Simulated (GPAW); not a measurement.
Ni3S2 (R3m) has these S sites:
A. atom 4: 1 Ni at 2.15 Å and 3 Ni at 2.16 Å (tetrahedral, site symmetry 3m), then 3 Ni at 3.09 Å and 6 S at 3.39 Å
B. atom 5: 3 Ni at 2.28 Å, 3 Ni at 2.30 Å and 1 Ni at 2.65 Å (7-fold, site symmetry 3m), then 6 S at 3.39 Å and 3 S at 3.88 Å

Their S K edges were computed (GPAW, LDA, excited-electron core hole (neutral cell), 15-atom cell with 5.9 Å between holes, 4×4×3 k points, dipole transitions, Gaussian full width 0.9 eV up to 4 eV, rising linearly to 3.5 eV at 25 eV) and are given in random order.

On one photon-energy scale, from the lowest onset; each scaled to a mean of 1 over its first 20 eV.

```tsv
E (eV)	spectrum 1	spectrum 2
-2.0	0.00	0.00
-1.0	0.01	0.00
0.0	1.11	0.09
1.0	1.05	1.67
2.0	0.41	0.67
3.0	0.73	0.90
4.0	0.71	0.48
5.0	0.91	0.83
6.0	1.43	1.38
7.0	1.67	2.23
8.0	1.41	1.63
9.0	1.04	1.23
10.0	0.79	0.87
11.0	0.77	0.81
12.0	0.77	0.78
13.0	0.82	0.79
14.0	0.93	0.78
15.0	0.99	0.79
16.0	1.09	0.91
17.0	1.17	1.00
18.0	1.09	0.94
19.0	0.96	0.80
20.0	0.92	0.72
21.0	0.91	0.72
22.0	0.89	0.73
23.0	0.85	0.71
24.0	0.83	0.69
25.0	0.84	0.69
26.0	0.87	0.73
27.0	0.89	0.78
28.0	0.86	0.80
29.0	0.77	0.77
30.0	0.67	0.70
31.0	0.59	0.62
32.0	0.57	0.57
```

**Question.** Which spectrum belongs to which site?

Spectrum 1 is A (onset at +0.00 eV, maxima 0.5 eV (1.73), 6.8 eV (1.67) and 17.1 eV (1.17) above its own zero). Spectrum 2 is B (onset at +0.73 eV, maxima 0.4 eV (1.73), 6.2 eV (2.25) and 16.4 eV (1.00) above its own zero).

Wall times of the underlying runs (GPAW, LDA, spin-polarised, Ni3S2, cutoff 430 eV), all on 4 MPI ranks of Intel Xeon Platinum 8375C at 2.90GHz (Ice Lake), shared host:

| run | atoms | k-mesh | spectrum's k-mesh | empty bands | core hole | runs | wall time |
| --- | --- | --- | --- | --- | --- | --- | --- |
| SCF | 5 | 8×8×8 | – | – | – | 1 | 4.4 min |
| core-level spectrum | 15 | 3×3×3 | 4×4×3 | 171 | XCH | 2 | 6 min each |

[Banner, clock and machine lines of the logs are left out without a mark of their own.]

[Logs are printed without paths, hosts, clocks, repeated set-up lines and the standing remarks that a program may print on its own settings, such as how far it seeks lower states.]

[Hosts, paths, dates, database ids (printed as entryN), source tags and the programs' standing remarks are cut or masked in the printed files.]

[Lists of maxima count a maximum above −3 eV only where it reaches 4 % of the highest in the window and stands out from its surroundings by 2 % of it (1.5 % where it reaches 55 %); shoulders and weaker maxima are passed over, and of the rest the first, up to two pre-edge ones and the few strongest are named.]
